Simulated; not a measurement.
# Charge state 0 of Br_F in Cs2SiF6 (Fm-3m), part 2 of 2

How does the lattice of Cs2SiF6 (Fm-3m) respond to Br_F at charge 0, and which states lie at the filling edge? The model is a cell of 36 host atoms with 1 F taken out and 1 Br put in.

Plane-wave PAW DFT, PBEsol; relaxation and single points of a defect supercell.

So far: Starting point; Geometry, PBEsol.

### Step 3. Single point on the relaxed structure

Level of this step: plane-wave PAW DFT, PBEsol; single point of a neutral defect supercell on the structure relaxed with PBEsol.

This run also reports how far each state near the gap is spread.

Contents of q0.point/input.yaml:

```yaml
crystal:
  checkpoint: "../q0.relax.run"
  host: checkpoint
basis:
  ecutwfc: 420
  xc_grid: 2
hamiltonian:
  xc: pbesol
kpoints:
  mp_grid: { grid: [1, 1, 1], shift: [0.25, 0.25, 0.25] }
scf:
  occupations: { method: fermi_dirac, width: 0.01 }
  max_iter: 100
output:
  forces: true
  eigenvalues: true
  charged_corrections:
    epsilon: 2.06
    static_epsilon: 5.66
    defect_position: [0.5, 0.806992, 0.5]
  eigenstates: { localisation: true }
  populations: true
  band_densities: [{ bands: [v1, v1] }, { bands: [c1, c1] }]
  write_density: true
  write_potential: true
  volumetric_format: npy
  elf: true
checkpoint:
  read: "../q0.relax.run"
  write: "../q0.point.run"
  compress: false
  write_wavefunctions: false
  write_every: 100000
```

The run is started by

```sh
> dft run input.yaml --threads 4 --pin off --max-ram 13189MiB --backend cpu --events-out ev --progress --plain --runs-dir out
```

Numbers of over 12 decimals in the logs are rounded to 6 here.

The program printed:

```text
[...]
crystal.checkpoint: the structure is that of <dir>, a `relax` run, at its step 7: its result, under pbesol at a charge of 0 e; 36 atoms read, 0 with a starting moment; crystal.structure_sha256 for this input is
[...]
Crystal: 36 atoms, lattice volume = 692.040 Å³
Basis set: ecut = 420 eV, 13517 PW (Γ), exchange–correlation on 120×120×120 points (8 copies of the dense FFT grid, shifted against one another)
Bands: 164, of which v1, the nominal top of the filled ones, is band 128 counted from 1 (127 counted from 0)
Symmetry: 1 space group operations
[...]
k-points: 1
[...]
iter 1 solved again at ethr=1.17e-10 eV; its pass at ethr=3.10e-3 eV (dr2=3.01e-7 eV) is discarded
[...]
SCF iter   3: F=-68366.894393 eV  HF=-68366.894393 eV  |F-HF|=1.65e-8  |Δ(HF+E_count)|=   2.95e-8  Δρ=2.89e-6  dr2=3.94e-8  ethr=3.91e-11  ⟨swp⟩=9.0  Hψ=1107  notcnv=0
SCF 1 converged in 3 iterations: F = -68366.894393 eV  dr2 = 3.94e-8
[...]
WARN: The input density's exchange-correlation potential varies sharply where the density is thin. Do not read a vacuum level from v_tot or v_xc, or from such a field of the output density. [...]
SCF converged after 3 iterations
Free energy (F): -68366.894393 eV
[...]
Internal energy: -68366.894393 eV  (E = F + TS)
E sigma→0 (E₀):  -68366.894393 eV
Fermi energy:    5.840638 eV
[...]
--- Forces (eV/Å), atoms counted from 1 ---
  atom   1  Cs     0.00034371     0.00116202     0.00069344
  atom   2  Cs     0.00026722     0.00052711     0.00096173
  [... 1 atom left out ...]
  atom   4  Cs     0.00031515     0.00116640     0.00141285
  [... 1 atom left out ...]
  atom   6  Cs    -0.00015137    -0.00158436    -0.00112328
  [... 1 atom left out ...]
  atom   8  Cs     0.00004069    -0.00106734    -0.00113430
  [... 2 atoms left out ...]
  atom  11  Si     0.00020875     0.00171420     0.00004356
  [... 4 atoms left out ...]
  atom  16  Br    -0.00149761     0.00037692    -0.00039695
  [... 2 atoms left out ...]
  atom  19  F      0.00017525    -0.00050928    -0.00073036
  [... 3 atoms left out ...]
  atom  23  F      0.00021154    -0.00055188     0.00078127
  [... 5 atoms left out ...]
  atom  29  F      0.00075281    -0.00049764     0.00030550
  [... 5 atoms left out ...]
  atom  35  F     -0.00075124    -0.00056665    -0.00022916
  [... 1 atom left out ...]
  max |Σ_I F_I| component: 5.24e-5 eV/Å
--- Band table (eV) ---
[...]
--- Löwdin populations: 36 sites ---
  site symbol       q [e]
     0     Cs      8.1015
     1     Cs      8.1227
  [... 1 atom left out ...]
     3     Cs      8.1227
  [... 1 atom left out ...]
     5     Cs      8.1212
  [... 1 atom left out ...]
     7     Cs      8.1212
  [... 2 atoms left out ...]
    10     Si      2.3236
  [... 4 atoms left out ...]
    15     Br      7.3468
  [... 2 atoms left out ...]
    18      F      7.5173
  [... 3 atoms left out ...]
    22      F      7.5175
  [... 5 atoms left out ...]
    28      F      7.5175
  [... 5 atoms left out ...]
    34      F      7.5173
  [... 1 atom left out ...]
  spilling = 0.006477 (of n_electrons = 256.000000)
--- Band densities, each state counted as filled ---
  window                                       electrons  max residual (eV)  cut levels
  bands: [v1, v1]                               2.000000             2.1e-9           0
  bands: [c1, c1]                               2.000000             1.1e-4           0
```

Run time: 5.5 s. Hardware: 4 threads of Arm Neoverse V2, shared host; peak memory 0.93 GiB.

The column dr2 measures how far the density is from self-consistency, as an energy; F and HF (Harris–Foulkes) agree once it is small.

States next to the filling edge at the first k-point, on the run's own zero (eigenstates.tsv). The participation number counts the atoms that a state is spread over, of 36; bands count from 0.

```csv
spin,band,energy (eV),occupation,participation,largest share on,share
both,122,1.109,2.00,8.5,F24,0.13
both,123,1.153,2.00,8.5,F34,0.13
both,124,1.154,2.00,8.4,F28,0.13
both,125,2.119,2.00,2.5,Br16,0.62
both,126,2.767,2.00,1.5,Br16,0.80
both,127,2.793,2.00,1.6,Br16,0.80
both,128,8.887,0.00,29.0,Si11,0.08
both,129,9.596,0.00,17.5,Si11,0.14
both,130,9.886,0.00,23.4,Cs6,0.06
both,131,9.962,0.00,30.3,F25,0.05
both,132,10.007,0.00,19.4,Cs2,0.10
```

Under PBEsol at one point at (¼, ¼, ¼), the highest filled state is spread over 2 of 36 atoms, and the lowest empty one, 6.09 eV above it, is spread over 29 of 36 atoms.

Valence electrons by atom (Löwdin), nearest atoms first, with the excess over far atoms of the same element, which can also hold differences between inequivalent host sites (the log counts sites from 0):

| atom | distance from the centre (Å) | electrons | excess |
| --- | --- | --- | --- |
| Br16 | 0.72 | 7.347 | - |
| Si11 | 1.76 | 2.324 | 0.126 |
| F35 | 2.40 | 7.517 | -0.017 |
| F19 | 2.40 | 7.517 | -0.017 |
| F23 | 2.40 | 7.518 | -0.017 |
| F29 | 2.40 | 7.518 | -0.017 |
| Cs4 | 3.34 | 8.123 | 0.021 |
| Cs8 | 3.35 | 8.121 | 0.020 |

Smooth density of the highest filled band in the bc plane at fractional x = 0.500, through the centre, with atoms of Si and F and Br within 0.45 Å of it.

Values in Å⁻³, 13 rows by 16 columns, each cell a mean:
```
0.00 0.00 0.00 0.00 0.00 0.00 0.00 0.00 0.00 0.00 0.00 0.00 0.00 0.00 0.00 0.00
0.00 0.00 0.00 0.00 0.00 0.00 0.00 0.00 0.00 0.00 0.00 0.00 0.00 0.00 0.00 0.00
0.00 0.00 0.00 0.00 0.00 0.00 0.00 0.00 0.01 0.00 0.00 0.00 0.00 0.00 0.00 0.00
0.03 0.01 0.00 0.00 0.00 0.00 0.00 0.00 0.00 0.00 0.01 0.01 0.01 0.00 0.00 0.02
0.01 0.00 0.00 0.00 0.00 0.00 0.00 0.00 0.00 0.01 0.04 0.10 0.08 0.02 0.00 0.02
0.00 0.00 0.00 0.00 0.00 0.00 0.00 0.00 0.00 0.01 0.09 0.26 0.20 0.05 0.00 0.00
0.00 0.00 0.00 0.00 0.00 0.00 0.00 0.00 0.00 0.00 0.03 0.05 0.05 0.02 0.00 0.00
0.00 0.00 0.00 0.00 0.00 0.00 0.00 0.00 0.00 0.01 0.09 0.26 0.20 0.05 0.00 0.00
0.02 0.01 0.00 0.00 0.00 0.00 0.00 0.00 0.00 0.01 0.03 0.06 0.05 0.01 0.00 0.03
0.01 0.01 0.00 0.00 0.00 0.00 0.00 0.00 0.00 0.00 0.00 0.01 0.00 0.00 0.00 0.01
0.00 0.00 0.00 0.00 0.00 0.00 0.00 0.00 0.01 0.00 0.00 0.00 0.00 0.00 0.00 0.00
0.00 0.00 0.00 0.00 0.00 0.00 0.00 0.00 0.00 0.00 0.00 0.00 0.00 0.00 0.00 0.00
0.00 0.00 0.00 0.00 0.00 0.00 0.00 0.00 0.00 0.00 0.00 0.00 0.00 0.00 0.00 0.00
```
Columns run along b (8.8 Å), rows up along c (8.8 Å). Atoms in or near the plane, at fractional coordinates: Si at (0.01, 0.50), Si at (0.50, 0.00), F at (0.31, 0.00), Br at (0.73, 0.50), F at (0.00, 0.69), F at (0.50, 0.19), F at (0.00, 0.31), F at (0.50, 0.81), F at (0.20, 0.50), F at (0.69, 0.00).

Smooth density of the lowest empty band in the bc plane at fractional x = 0.500, through the centre, with atoms of Si and F and Br within 0.45 Å of it.

Values in units of 1e-2 Å⁻³, 13 rows by 16 columns, each cell a mean:
```
0.6 0.6 0.4 0.2 0.5 0.4 0.2 0.5 0.4 0.3 0.4 0.5 0.1 0.4 0.5 0.6
0.6 0.6 0.5 0.3 0.1 0.1 0.1 0.2 0.4 0.1 0.1 0.1 0.2 0.4 0.5 0.6
0.6 0.5 0.4 0.4 0.3 0.2 0.1 0.9 1.2 0.1 0.1 0.1 0.2 0.3 0.3 0.4
1.9 0.2 0.3 0.3 0.3 0.3 0.2 0.2 0.2 0.2 0.1 0.1 0.0 0.1 0.1 1.2
3.9 0.2 0.1 0.2 0.3 0.4 0.5 0.5 0.6 0.6 0.2 0.1 0.3 0.1 0.3 2.6
1.2 0.7 0.3 0.4 0.2 0.4 0.6 0.8 1.1 1.4 0.8 0.6 2.3 0.5 3.9 4.7
1.4 0.9 1.8 2.2 0.3 0.4 0.6 0.8 1.3 2.0 1.7 0.4 2.5 0.9 7.4 8.0
0.9 0.4 0.1 0.1 0.2 0.4 0.5 0.6 0.9 1.0 0.6 0.6 1.4 0.3 2.6 3.1
5.2 0.2 0.2 0.2 0.3 0.4 0.4 0.4 0.4 0.3 0.2 0.0 0.1 0.0 0.1 3.2
0.4 0.3 0.4 0.4 0.3 0.2 0.1 0.1 0.3 0.1 0.1 0.1 0.1 0.1 0.1 0.4
0.7 0.7 0.6 0.4 0.3 0.1 0.0 0.9 1.3 0.1 0.1 0.1 0.2 0.3 0.4 0.5
0.7 0.6 0.5 0.3 0.1 0.1 0.1 0.2 0.2 0.2 0.1 0.1 0.2 0.4 0.5 0.6
0.6 0.6 0.4 0.2 0.6 1.2 0.2 0.4 0.4 0.3 0.5 1.1 0.1 0.4 0.5 0.6
```
Columns run along b (8.8 Å), rows up along c (8.8 Å). Atoms in or near the plane, at fractional coordinates: Si at (0.01, 0.50), Si at (0.50, 0.00), F at (0.31, 0.00), Br at (0.73, 0.50), F at (0.00, 0.69), F at (0.50, 0.19), F at (0.00, 0.31), F at (0.50, 0.81), F at (0.20, 0.50), F at (0.69, 0.00).

Electrostatic potential energy in the bc plane at fractional x = 0.500, through the centre, with atoms of Si and F and Br within 0.45 Å of it. With pseudopotentials it is smooth inside the atoms' cores, unlike the true potential.

Ten even steps from '_' (-51 eV) to '@' (10 eV), each cell a mean:
```
@@@@@@@@@@@@++::::++**..____--##--::--%%@@@@@@@@@@
@@@@@@@@@@@@@@####%%%%++--==**%%%%##%%@@@@@@@@@@@@
@@@@@@@@@@@@@@@@@@@@@@##++**%%@@@@@@@@@@@@@@@@@@@@
@@@@@@@@@@@@@@@@@@@@@@==::--##@@@@@@@@@@@@@@@@@@@@
@@@@@@@@@@@@@@@@@@@@%%--..::**@@@@@@@@@@@@@@@@@@@@
**%%@@@@@@@@@@@@@@@@@@**--==%%@@@@@@@@@@@@@@@@@@##
::==@@@@@@@@@@@@@@@@@@@@%%@@@@@@@@@@@@@@@@@@@@##::
..--%%@@@@@@@@@@@@@@@@@@@@@@@@@@@@@@@@@@@@@@@@**::
--**@@@@@@@@@@@@@@@@@@@@@@@@@@@@@@@@@@@@@@@@@@%%==
++**%%@@@@@@@@@@@@@@@@@@@@@@@@@@%%**++**%%@@@@%%**
..::**##====**@@@@@@@@@@@@@@@@%%++____..**%%%%++::
____==++....==@@@@@@@@@@@@@@@@%%::______--%%##==__
__..++**::::++@@@@@@@@@@@@@@@@%%--______==%%%%==__
--++##%%##**%%@@@@@@@@@@@@@@@@@@##--::--##@@%%##==
++##%%@@@@@@@@@@@@@@@@@@@@@@@@@@@@%%%%%%@@@@@@%%**
..==%%@@@@@@@@@@@@@@@@@@@@@@@@@@@@@@@@@@@@@@@@##::
..--%%@@@@@@@@@@@@@@@@@@@@@@@@@@@@@@@@@@@@@@@@**::
--**@@@@@@@@@@@@@@@@@@%%**##@@@@@@@@@@@@@@@@@@%%==
%%@@@@@@@@@@@@@@@@@@@@==::::##@@@@@@@@@@@@@@@@@@@@
@@@@@@@@@@@@@@@@@@@@%%--..::**@@@@@@@@@@@@@@@@@@@@
@@@@@@@@@@@@@@@@@@@@@@**--==%%@@@@@@@@@@@@@@@@@@@@
@@@@@@@@@@@@@@@@@@@@%%##++**%%@@@@@@@@@@@@@@@@@@@@
@@@@@@@@@@@@##====####--....++%%++==++@@@@@@@@@@@@
@@@@@@@@@@@@==....==++..____::**::..::##@@@@@@@@@@
```
Columns run along b (8.8 Å; values clipped at the 3rd and 97th percentile), rows up along c (8.8 Å). Atoms in or near the plane, at fractional coordinates: Si at (0.01, 0.50), Si at (0.50, 0.00), F at (0.31, 0.00), Br at (0.73, 0.50), F at (0.00, 0.69), F at (0.50, 0.19), F at (0.00, 0.31), F at (0.50, 0.81), F at (0.20, 0.50), F at (0.69, 0.00).

### Step 4. A series in k-mesh

Contents of q0.s0/input.yaml:

```yaml
crystal:
  checkpoint: "../q0.relax.run"
  host: checkpoint
basis:
  ecutwfc: 420
  xc_grid: 2
hamiltonian:
  xc: pbesol
kpoints:
  mp_grid: { grid: [1, 1, 1] }
scf:
  occupations: { method: fermi_dirac, width: 0.01 }
  max_iter: 100
output:
  forces: true
  eigenvalues: true
  charged_corrections:
    epsilon: 2.06
    static_epsilon: 5.66
    defect_position: [0.5, 0.806992, 0.5]
checkpoint:
  read: "../q0.relax.run"
  write: "../q0.s0.run"
  compress: false
  write_wavefunctions: false
  write_every: 100000
```

Single points on the same structure, on Arm Neoverse V2, shared host:

```csv
setting,threads,energy less the last (eV),largest force (eV/Å),SCF cycles,time,peak memory (GiB)
1x1x1 Gamma,4,0.0832,0.052,6,3.4 s,0.70
1x1x1 zone corner,4,0.0478,0.032,6,3.3 s,0.91
2x2x2 Gamma,4,0.0025,0.005,5,18 s,2.7
2x2x2 shifted,4,-0.0007,0.005,5,19 s,2.2
3x3x3 Gamma,4,0.0000,0.005,5,66 s,2.9
```

From the caveats of place-levels on the PBEsol run of this state at one point at (¼, ¼, ¼), each cut to its opening words:

- charge 0: its displacements don't fall off away from the defect: farther atoms stand 0.074 Å off the host's places

### Step 5. Summary of results

- charge: 0
- total moment: none, the run has no spin polarisation
- energy gained in the first finished relaxation of this state as set up: 5.89 eV, from the randomly displaced start
- largest displacement from the ideal sites: 0.73 Å
- neighbours of Br16: Si 2.48, F 2.96, F 2.96, F 2.96, F 2.96, Cs 3.32, Cs 3.32, Cs 3.32, Cs 3.32 Å
- move of Br16 off its site: 0.73 Å
- highest filled state at the first k-point: spread over 2 of 36 atoms
- lowest empty state at the first k-point: 6.09 eV above it, spread over 29 of 36 atoms

**Reading.** At charge 0 the cell relaxes by 5.89 eV from its start (a figure that depends in part on that start) in its first finished relaxation; after the last one (PBEsol) atoms stand up to 0.73 Å from the ideal sites; at the first k-point the highest filled state is spread over 2 of 36 atoms and the lowest empty one lies 6.09 eV above it. place-levels (PBEsol) holds charge 0 at 0 μB, and puts (+1/0) at 0.94 eV and (0/−1) at 7.43 eV above the valence top, with a gap of 7.21 eV. The energy fell by 5.894 eV from the randomly displaced start; against the sites as typed, Br16 ends farthest off, by 0.73 Å, once the mean shift is taken out. Br16 ends 0.72 Å from where it was put, so the defect's name tells the start alone. Limits: one k-point off the zone centre stands for the whole zone; the images are only 8.8 Å apart; PBEsol makes the gap too small and tends to spread out bound carriers; spin–orbit coupling, which can matter with heavy atoms, is left out.

[Logs are printed without paths, hosts, clocks, repeated set-up lines and the standing remarks that a program may print on its own settings, such as how far it seeks lower states.]

[Hosts, paths, dates, database ids (printed as entryN), source tags and the programs' standing remarks are cut or masked in the printed files.]

[A defect's name tells the site on which it was built; relaxed atoms can leave that site.]

[For some hosts the program warned that the k-mesh of the response run may be too coarse for force constants and the static dielectric constant; such warnings are not shown here.]
